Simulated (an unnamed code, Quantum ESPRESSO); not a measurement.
# LiCl (Fm-3m): what a setting does to the phonons, part 4 of 5

Wanted: convergence of the phonon frequencies of LiCl (Fm-3m).

Quantum ESPRESSO 7.5; DFT LDA, scalar-relativistic, plane waves, GBRV ultrasoft pseudopotentials.

So far. Step 18 (Zone-centre response, cutoff 56 Ry): The highest optical mode without the LO-TO term lies at 228.3 cm⁻¹, -0.8 from the run before. Step 19 (The series together: ecutwfc): The optical modes lie up to 12.2 cm⁻¹ from the reference run of the series, and 0.83 cm⁻¹ in the run next to it. These are the frequencies of ph.x before the sum rule. The relaxed cell has a = 4.965 Å (conventional setting).

The database entry behind the starting cell differs from later determinations by our own check (0.1 to 0.3 % short, probably kX units), so it need not match the best structure at ambient conditions.

### 21. Linear response at Γ, k mesh 2×2×2

The response is a sum over the zone, so the k mesh is scanned at a fixed cell.

It starts from a fresh copy of the ground state of step 20.

File ph.in:

```
phonons
 &inputph
    prefix='x',
    outdir='./tmp',
    fildyn='s.dyn',
    tr2_ph=1.0d-18,
    epsil=.true.,
 /
0.000000000000 0.000000000000 0.000000000000
```

Run with:

```
$ OMP_NUM_THREADS=1 mpirun -n 2 ph.x -nk 2 -in ph.in > ph.out
```

Output:

```text
[banners, grids, parts of the stress and lines that vanish by symmetry left out]
[banner, memory and clock lines left out]
Program PHONON v.7.5

[...]
Exchange-correlation= PZ
                           (   1   1   0   0   0   0   0)
[...]
kinetic-energy cut-off    =      45.0000  Ry
     charge density cut-off    =     270.0000  Ry
     convergence threshold     =      1.0E-18
[...]
Exchange-correlation= PZ
                           (   1   1   0   0   0   0   0)
[...]
q = (   0.0000000   0.0000000   0.0000000 )
     49 Sym.Ops. (with q -> -q+G )
     G cutoff =  601.9398  (  15473 G-vectors)     FFT grid: ( 36, 36, 36)
     G cutoff =  401.2932  (   8393 G-vectors)  smooth grid: ( 30, 30, 30)
     number of k points=     3
[...]
Mode symmetry, O_h (m-3m)  point group:
[...]
Dielectric constant
[...]
End of electric fields calculation
          Dielectric constant in cartesian axis
[...]
Ey  (       -0.00000        1.24465        0.00000 )
      Ez  (       -0.00000        0.00000        1.24465 )
           atom    2  Cl    Mean Z*:       -3.19126
      Ex  (       -3.19126       -0.00000       -0.00000 )
      Ey  (       -0.00000       -3.19126        0.00000 )
      Ez  (       -0.00000        0.00000       -3.19126 )
          Effective charges Sum: Mean:       -1.94661
[...]
Effective charges (d Force / dE) in cartesian axis with asr applied:
           atom    1  Li    Mean Z*:        2.21796
[...]
atom    2  Cl    Mean Z*:       -2.21796
[...]
q = (    0.000000000   0.000000000   0.000000000 )
[...]
freq (    1) =      -0.235579 [THz] =      -7.858061 [cm-1]
     freq (    2) =      -0.235579 [THz] =      -7.858061 [cm-1]
     freq (    3) =      -0.235579 [THz] =      -7.858061 [cm-1]
     freq (    4) =       4.599770 [THz] =     153.431801 [cm-1]
     freq (    5) =       4.599770 [THz] =     153.431801 [cm-1]
     freq (    6) =       4.599770 [THz] =     153.431801 [cm-1]
[...]
Mode symmetry, O_h (m-3m)  point group:
     freq (   1-   3) =         -7.9  [cm-1]   --> T_1u G_15  G_4- I
     freq (   4-   6) =        153.4  [cm-1]   --> T_1u G_15  G_4- I
```

### 22. Self-consistent run for the response, k mesh 3×3×3

File scf.in:

```
 &control
    calculation='scf',
    prefix='x',
    outdir='./tmp',
    pseudo_dir='./pseudo',
    tprnfor=.true.,
    tstress=.true.,
 /
 &system
    ibrav=2,
    celldm(1)=9.38154827,
    nat=2,
    ntyp=2,
    ecutwfc=45.0,
    ecutrho=270.0,
    occupations='fixed',
    nbnd=7,
 /
 &electrons
    conv_thr=1.0d-12,
    mixing_beta=0.7,
    electron_maxstep=100,
 /
ATOMIC_SPECIES
 Li      6.9400  Li.upf
 Cl     35.4500  Cl.upf
ATOMIC_POSITIONS crystal
 Li     0.000000000   0.000000000   0.000000000
 Cl     0.500000000   0.500000000   0.500000000
K_POINTS automatic
 3 3 3 0 0 0
```

Run with:

```
$ OMP_NUM_THREADS=1 mpirun -n 2 pw.x -nk 2 -in scf.in > scf.out
```

Output:

```text
[banners, grids, parts of the stress and lines that vanish by symmetry left out]
[banner, memory and clock lines left out]
Program PWSCF v.7.5

[...]
kinetic-energy cutoff     =      45.0000  Ry
     charge density cutoff     =     270.0000  Ry
     scf convergence threshold =      1.0E-12
[...]
Exchange-correlation=  SLA  PZ   NOGX NOGC
                           (   1   1   0   0   0   0   0)
[...]
48 Sym. Ops., with inversion, found
[...]
number of k points=     4
[...]
End of self-consistent calculation
[...]
highest occupied, lowest unoccupied level (ev):     2.4037    8.9674
!    total energy              =     -47.85431621 Ry
[...]
convergence has been achieved in   9 iterations
[...]
atom    1 type  1   force =     0.00000000    0.00000000    0.00000000
     atom    2 type  2   force =    -0.00000000   -0.00000000    0.00000000
     Total force =     0.000000     Total SCF correction =     0.000000
[...]
total   stress  (Ry/bohr**3)                   (kbar)     P=       10.58
[...]
XML data file, charge density, pseudopotentials, collected wavefunctions
```

### 23. Zone-centre response, k mesh 3×3×3

It starts from a fresh copy of the ground state of step 22.

ph.in is that of step 21.

Run with:

```
$ OMP_NUM_THREADS=1 mpirun -n 2 ph.x -nk 2 -in ph.in > ph.out
```

Output:

```text
[banners, grids, parts of the stress and lines that vanish by symmetry left out]
[banner, memory and clock lines left out]
Program PHONON v.7.5

[...]
Exchange-correlation= PZ
                           (   1   1   0   0   0   0   0)
[...]
kinetic-energy cut-off    =      45.0000  Ry
     charge density cut-off    =     270.0000  Ry
     convergence threshold     =      1.0E-18
[...]
Exchange-correlation= PZ
                           (   1   1   0   0   0   0   0)
[...]
q = (   0.0000000   0.0000000   0.0000000 )
     49 Sym.Ops. (with q -> -q+G )
     G cutoff =  601.9398  (  15473 G-vectors)     FFT grid: ( 36, 36, 36)
     G cutoff =  401.2932  (   8393 G-vectors)  smooth grid: ( 30, 30, 30)
     number of k points=     4
[...]
Mode symmetry, O_h (m-3m)  point group:
[...]
Dielectric constant
[...]
End of electric fields calculation
          Dielectric constant in cartesian axis
[...]
Ey  (        0.00000        1.17144       -0.00000 )
      Ez  (        0.00000       -0.00000        1.17144 )
           atom    2  Cl    Mean Z*:       -1.60465
      Ex  (       -1.60465        0.00000        0.00000 )
      Ey  (        0.00000       -1.60465       -0.00000 )
      Ez  (        0.00000       -0.00000       -1.60465 )
          Effective charges Sum: Mean:       -0.43321
[...]
Effective charges (d Force / dE) in cartesian axis with asr applied:
           atom    1  Li    Mean Z*:        1.38804
[...]
atom    2  Cl    Mean Z*:       -1.38804
[...]
q = (    0.000000000   0.000000000   0.000000000 )
[...]
freq (    1) =      -0.249652 [THz] =      -8.327484 [cm-1]
     freq (    2) =      -0.249652 [THz] =      -8.327484 [cm-1]
     freq (    3) =      -0.249652 [THz] =      -8.327484 [cm-1]
     freq (    4) =       6.619912 [THz] =     220.816498 [cm-1]
     freq (    5) =       6.619912 [THz] =     220.816498 [cm-1]
     freq (    6) =       6.619912 [THz] =     220.816498 [cm-1]
[...]
Mode symmetry, O_h (m-3m)  point group:
     freq (   1-   3) =         -8.3  [cm-1]   --> T_1u G_15  G_4- I
     freq (   4-   6) =        220.8  [cm-1]   --> T_1u G_15  G_4- I
```

### 24. Self-consistent run for the response, k mesh 4×4×4

Edit scf.in of step 22 so:

```diff
@@ -30,2 +30,2 @@
 K_POINTS automatic
- 3 3 3 0 0 0
+ 4 4 4 0 0 0
```

Run with:

```
$ OMP_NUM_THREADS=1 mpirun -n 2 pw.x -nk 2 -in scf.in > scf.out
```

Output:

```text
[banners, grids, parts of the stress and lines that vanish by symmetry left out]
[banner, memory and clock lines left out]
Program PWSCF v.7.5

[...]
kinetic-energy cutoff     =      45.0000  Ry
     charge density cutoff     =     270.0000  Ry
     scf convergence threshold =      1.0E-12
[...]
Exchange-correlation=  SLA  PZ   NOGX NOGC
                           (   1   1   0   0   0   0   0)
[...]
48 Sym. Ops., with inversion, found
[...]
number of k points=     8
[...]
End of self-consistent calculation
[...]
highest occupied, lowest unoccupied level (ev):     2.3656    8.8469
!    total energy              =     -47.85922382 Ry
[...]
convergence has been achieved in   9 iterations
[...]
atom    1 type  1   force =    -0.00000000    0.00000000   -0.00000000
     atom    2 type  2   force =    -0.00000000   -0.00000000   -0.00000000
     Total force =     0.000000     Total SCF correction =     0.000000
[...]
total   stress  (Ry/bohr**3)                   (kbar)     P=        1.74
[...]
XML data file, charge density, pseudopotentials, collected wavefunctions
```

### 25. Zone-centre response, k mesh 4×4×4

It starts from a fresh copy of the ground state of step 24.

ph.in is that of step 23.

Run with:

```
$ OMP_NUM_THREADS=1 mpirun -n 2 ph.x -nk 2 -in ph.in > ph.out
```

Output:

```text
[banners, grids, parts of the stress and lines that vanish by symmetry left out]
[banner, memory and clock lines left out]
Program PHONON v.7.5

[...]
Exchange-correlation= PZ
                           (   1   1   0   0   0   0   0)
[...]
kinetic-energy cut-off    =      45.0000  Ry
     charge density cut-off    =     270.0000  Ry
     convergence threshold     =      1.0E-18
[...]
Exchange-correlation= PZ
                           (   1   1   0   0   0   0   0)
[...]
q = (   0.0000000   0.0000000   0.0000000 )
     49 Sym.Ops. (with q -> -q+G )
     G cutoff =  601.9398  (  15473 G-vectors)     FFT grid: ( 36, 36, 36)
     G cutoff =  401.2932  (   8393 G-vectors)  smooth grid: ( 30, 30, 30)
     number of k points=     8
[...]
Mode symmetry, O_h (m-3m)  point group:
[...]
Dielectric constant
[...]
End of electric fields calculation
          Dielectric constant in cartesian axis
[...]
Ey  (        0.00000        1.16317        0.00000 )
      Ez  (        0.00000        0.00000        1.16317 )
           atom    2  Cl    Mean Z*:       -1.27607
      Ex  (       -1.27607        0.00000        0.00000 )
      Ey  (        0.00000       -1.27607       -0.00000 )
      Ez  (        0.00000        0.00000       -1.27607 )
          Effective charges Sum: Mean:       -0.11291
[...]
Effective charges (d Force / dE) in cartesian axis with asr applied:
           atom    1  Li    Mean Z*:        1.21962
[...]
atom    2  Cl    Mean Z*:       -1.21962
[...]
q = (    0.000000000   0.000000000   0.000000000 )
[...]
freq (    1) =      -0.252491 [THz] =      -8.422192 [cm-1]
     freq (    2) =      -0.252491 [THz] =      -8.422192 [cm-1]
     freq (    3) =      -0.252491 [THz] =      -8.422192 [cm-1]
     freq (    4) =       6.817805 [THz] =     227.417510 [cm-1]
     freq (    5) =       6.817805 [THz] =     227.417510 [cm-1]
     freq (    6) =       6.817805 [THz] =     227.417510 [cm-1]
[...]
Mode symmetry, O_h (m-3m)  point group:
     freq (   1-   3) =         -8.4  [cm-1]   --> T_1u G_15  G_4- I
     freq (   4-   6) =        227.4  [cm-1]   --> T_1u G_15  G_4- I
```

### 26. Ground state, k mesh 6×6×6

Edit scf.in of step 24 so:

```diff
@@ -30,2 +30,2 @@
 K_POINTS automatic
- 4 4 4 0 0 0
+ 6 6 6 0 0 0
```

Run with:

```
$ OMP_NUM_THREADS=1 mpirun -n 2 pw.x -nk 2 -in scf.in > scf.out
```

Output:

```text
[banners, grids, parts of the stress and lines that vanish by symmetry left out]
[banner, memory and clock lines left out]
Program PWSCF v.7.5

[...]
kinetic-energy cutoff     =      45.0000  Ry
     charge density cutoff     =     270.0000  Ry
     scf convergence threshold =      1.0E-12
[...]
Exchange-correlation=  SLA  PZ   NOGX NOGC
                           (   1   1   0   0   0   0   0)
[...]
48 Sym. Ops., with inversion, found
[...]
number of k points=    16
[...]
c_bands:  1 eigenvalues not converged
[...]
End of self-consistent calculation
[...]
highest occupied, lowest unoccupied level (ev):     2.3569    8.8444
!    total energy              =     -47.86000330 Ry
[...]
convergence has been achieved in   9 iterations
[...]
atom    1 type  1   force =     0.00000000    0.00000000   -0.00000000
     atom    2 type  2   force =     0.00000000    0.00000000    0.00000000
     Total force =     0.000000     Total SCF correction =     0.000000
[...]
total   stress  (Ry/bohr**3)                   (kbar)     P=       -0.08
[...]
XML data file, charge density, pseudopotentials, collected wavefunctions
```

### 27. Linear response at Γ, k mesh 6×6×6

It starts from a fresh copy of the ground state of step 26.

ph.in is that of step 25.

Run with:

```
$ OMP_NUM_THREADS=1 mpirun -n 2 ph.x -nk 2 -in ph.in > ph.out
```

Output:

```text
[banners, grids, parts of the stress and lines that vanish by symmetry left out]
[banner, memory and clock lines left out]
Program PHONON v.7.5

[...]
Exchange-correlation= PZ
                           (   1   1   0   0   0   0   0)
[...]
kinetic-energy cut-off    =      45.0000  Ry
     charge density cut-off    =     270.0000  Ry
     convergence threshold     =      1.0E-18
[...]
Exchange-correlation= PZ
                           (   1   1   0   0   0   0   0)
[...]
q = (   0.0000000   0.0000000   0.0000000 )
     49 Sym.Ops. (with q -> -q+G )
     G cutoff =  601.9398  (  15473 G-vectors)     FFT grid: ( 36, 36, 36)
     G cutoff =  401.2932  (   8393 G-vectors)  smooth grid: ( 30, 30, 30)
     number of k points=    16
[...]
Mode symmetry, O_h (m-3m)  point group:
[...]
Dielectric constant
[...]
End of electric fields calculation
          Dielectric constant in cartesian axis
[...]
Ey  (        0.00000        1.16004       -0.00000 )
      Ez  (        0.00000       -0.00000        1.16004 )
           atom    2  Cl    Mean Z*:       -1.17382
      Ex  (       -1.17382       -0.00000       -0.00000 )
      Ey  (       -0.00000       -1.17382       -0.00000 )
      Ez  (        0.00000        0.00000       -1.17382 )
          Effective charges Sum: Mean:       -0.01378
[...]
Effective charges (d Force / dE) in cartesian axis with asr applied:
           atom    1  Li    Mean Z*:        1.16693
[...]
atom    2  Cl    Mean Z*:       -1.16693
[...]
q = (    0.000000000   0.000000000   0.000000000 )
[...]
freq (    1) =      -0.254422 [THz] =      -8.486608 [cm-1]
     freq (    2) =      -0.254422 [THz] =      -8.486608 [cm-1]
     freq (    3) =      -0.254422 [THz] =      -8.486608 [cm-1]
     freq (    4) =       6.868035 [THz] =     229.092983 [cm-1]
     freq (    5) =       6.868035 [THz] =     229.092983 [cm-1]
     freq (    6) =       6.868035 [THz] =     229.092983 [cm-1]
[...]
Mode symmetry, O_h (m-3m)  point group:
     freq (   1-   3) =         -8.5  [cm-1]   --> T_1u G_15  G_4- I
     freq (   4-   6) =        229.1  [cm-1]   --> T_1u G_15  G_4- I
```

### 28. Zone-centre response, k mesh 8×8×8

It starts from a fresh copy of the ground state of step 4.

ph.in is that of step 27.

Output:

```text
[banners, grids, parts of the stress and lines that vanish by symmetry left out]
[banner, memory and clock lines left out]
Program PHONON v.7.5

[...]
Exchange-correlation= PZ
                           (   1   1   0   0   0   0   0)
[...]
kinetic-energy cut-off    =      45.0000  Ry
     charge density cut-off    =     270.0000  Ry
     convergence threshold     =      1.0E-18
[...]
Exchange-correlation= PZ
                           (   1   1   0   0   0   0   0)
[...]
q = (   0.0000000   0.0000000   0.0000000 )
     49 Sym.Ops. (with q -> -q+G )
     G cutoff =  601.9398  (  15473 G-vectors)     FFT grid: ( 36, 36, 36)
     G cutoff =  401.2932  (   8393 G-vectors)  smooth grid: ( 30, 30, 30)
     number of k points=    29
[...]
Mode symmetry, O_h (m-3m)  point group:
[...]
Dielectric constant
[...]
End of electric fields calculation
          Dielectric constant in cartesian axis
[...]
Ey  (        0.00000        1.15986        0.00000 )
      Ez  (       -0.00000        0.00000        1.15986 )
           atom    2  Cl    Mean Z*:       -1.16675
      Ex  (       -1.16675        0.00000       -0.00000 )
      Ey  (       -0.00000       -1.16675        0.00000 )
      Ez  (       -0.00000        0.00000       -1.16675 )
          Effective charges Sum: Mean:       -0.00688
[...]
Effective charges (d Force / dE) in cartesian axis with asr applied:
           atom    1  Li    Mean Z*:        1.16331
[...]
atom    2  Cl    Mean Z*:       -1.16331
[...]
q = (    0.000000000   0.000000000   0.000000000 )
[...]
freq (    1) =      -0.254114 [THz] =      -8.476345 [cm-1]
     freq (    2) =      -0.254114 [THz] =      -8.476345 [cm-1]
     freq (    3) =      -0.254114 [THz] =      -8.476345 [cm-1]
     freq (    4) =       6.870526 [THz] =     229.176081 [cm-1]
     freq (    5) =       6.870526 [THz] =     229.176081 [cm-1]
     freq (    6) =       6.870526 [THz] =     229.176081 [cm-1]
[...]
Mode symmetry, O_h (m-3m)  point group:
     freq (   1-   3) =         -8.5  [cm-1]   --> T_1u G_15  G_4- I
     freq (   4-   6) =        229.2  [cm-1]   --> T_1u G_15  G_4- I
```

The highest optical mode without the LO-TO term lies at 229.2 cm⁻¹, +0.1 from the run before.

### 29. Self-consistent run for the response, k mesh 12×12×12

Edit scf.in of step 26 so:

```diff
@@ -30,2 +30,2 @@
 K_POINTS automatic
- 6 6 6 0 0 0
+ 12 12 12 0 0 0
```

Run with:

```
$ OMP_NUM_THREADS=1 mpirun -n 2 pw.x -nk 2 -in scf.in > scf.out
```

Output:

```text
[banners, grids, parts of the stress and lines that vanish by symmetry left out]
[banner, memory and clock lines left out]
Program PWSCF v.7.5

[...]
kinetic-energy cutoff     =      45.0000  Ry
     charge density cutoff     =     270.0000  Ry
     scf convergence threshold =      1.0E-12
[...]
Exchange-correlation=  SLA  PZ   NOGX NOGC
                           (   1   1   0   0   0   0   0)
[...]
48 Sym. Ops., with inversion, found
[...]
number of k points=    72
[...]
c_bands:  1 eigenvalues not converged
     c_bands:  1 eigenvalues not converged
[...]
c_bands:  1 eigenvalues not converged
     c_bands:  1 eigenvalues not converged
     c_bands:  1 eigenvalues not converged
[...]
End of self-consistent calculation
[...]
highest occupied, lowest unoccupied level (ev):     2.3629    8.8443
!    total energy              =     -47.86002494 Ry
[...]
convergence has been achieved in   9 iterations
[...]
atom    1 type  1   force =     0.00000000    0.00000000    0.00000000
     atom    2 type  2   force =     0.00000000   -0.00000000    0.00000000
     Total force =     0.000000     Total SCF correction =     0.000000
[...]
total   stress  (Ry/bohr**3)                   (kbar)     P=       -0.15
[...]
XML data file, charge density, pseudopotentials, collected wavefunctions
```

### 30. Zone-centre response, k mesh 12×12×12

It starts from a fresh copy of the ground state of step 29.

ph.in is that of step 28.

Run with:

```
$ OMP_NUM_THREADS=1 mpirun -n 2 ph.x -nk 2 -in ph.in > ph.out
```

Output:

```text
[banners, grids, parts of the stress and lines that vanish by symmetry left out]
[banner, memory and clock lines left out]
Program PHONON v.7.5

[...]
Exchange-correlation= PZ
                           (   1   1   0   0   0   0   0)
[...]
kinetic-energy cut-off    =      45.0000  Ry
     charge density cut-off    =     270.0000  Ry
     convergence threshold     =      1.0E-18
[...]
Exchange-correlation= PZ
                           (   1   1   0   0   0   0   0)
[...]
q = (   0.0000000   0.0000000   0.0000000 )
     49 Sym.Ops. (with q -> -q+G )
     G cutoff =  601.9398  (  15473 G-vectors)     FFT grid: ( 36, 36, 36)
     G cutoff =  401.2932  (   8393 G-vectors)  smooth grid: ( 30, 30, 30)
     number of k points=    72
[...]
Mode symmetry, O_h (m-3m)  point group:
[...]
Dielectric constant
[...]
End of electric fields calculation
          Dielectric constant in cartesian axis
[...]
Ey  (       -0.00000        1.15988        0.00000 )
      Ez  (       -0.00000        0.00000        1.15988 )
           atom    2  Cl    Mean Z*:       -1.16585
      Ex  (       -1.16585       -0.00000       -0.00000 )
      Ey  (       -0.00000       -1.16585        0.00000 )
      Ez  (       -0.00000        0.00000       -1.16585 )
          Effective charges Sum: Mean:       -0.00597
[...]
Effective charges (d Force / dE) in cartesian axis with asr applied:
           atom    1  Li    Mean Z*:        1.16286
[...]
atom    2  Cl    Mean Z*:       -1.16286
[...]
q = (    0.000000000   0.000000000   0.000000000 )
[...]
freq (    1) =      -0.253799 [THz] =      -8.465831 [cm-1]
     freq (    2) =      -0.253799 [THz] =      -8.465831 [cm-1]
     freq (    3) =      -0.253799 [THz] =      -8.465831 [cm-1]
     freq (    4) =       6.870712 [THz] =     229.182287 [cm-1]
     freq (    5) =       6.870712 [THz] =     229.182287 [cm-1]
     freq (    6) =       6.870712 [THz] =     229.182287 [cm-1]
[...]
Mode symmetry, O_h (m-3m)  point group:
     freq (   1-   3) =         -8.5  [cm-1]   --> T_1u G_15  G_4- I
     freq (   4-   6) =        229.2  [cm-1]   --> T_1u G_15  G_4- I
```

The highest optical mode without the LO-TO term lies at 229.2 cm⁻¹, +0.0 from the run before.

### 31. The series together: k divisions

No sum rule. Series, by row:

```tsv
k divisions (longest)	mode 1 (cm⁻¹)	mode 2 (cm⁻¹)	mode 3 (cm⁻¹)	mode 4 (cm⁻¹)	mode 5 (cm⁻¹)	mode 6 (cm⁻¹)	mean ε∞	pressure (GPa)
2	-7.86	-7.86	-7.86	153.4	153.4	153.4	5.355	7.38
3	-8.33	-8.33	-8.33	220.8	220.8	220.8	3.723	1.06
4	-8.42	-8.42	-8.42	227.4	227.4	227.4	3.35	0.17
6	-8.49	-8.49	-8.49	229.1	229.1	229.1	3.204	-0.01
8	-8.48	-8.48	-8.48	229.2	229.2	229.2	3.19	-0.01
12	-8.47	-8.47	-8.47	229.2	229.2	229.2	3.188	-0.01
```

Shifts of the modes along the series. Table of frequency less that of the tightest run, optical mode 1 by k divisions:

```tsv
k divisions	frequency less that of the tightest run, optical mode 1 (cm⁻¹)
2.00	-75.8
3.00	-8.36
4.00	-1.76
6.00	-0.09
8.00	0
12.00	0
```

The loosest runs are far off; in its optical modes the run next to the reference lies 0.00 cm⁻¹ from it.

(Part 4 of 5 ends here.)

[Host names and launcher messages were left out of these logs when they were recorded.]

[Logs are printed without paths, hosts, clocks, repeated set-up lines and the standing remarks that a program may print on its own settings, such as how far it seeks lower states.]

[Hosts, paths, dates, database ids (printed as entryN), source tags and the programs' standing remarks are cut or masked in the printed files.]
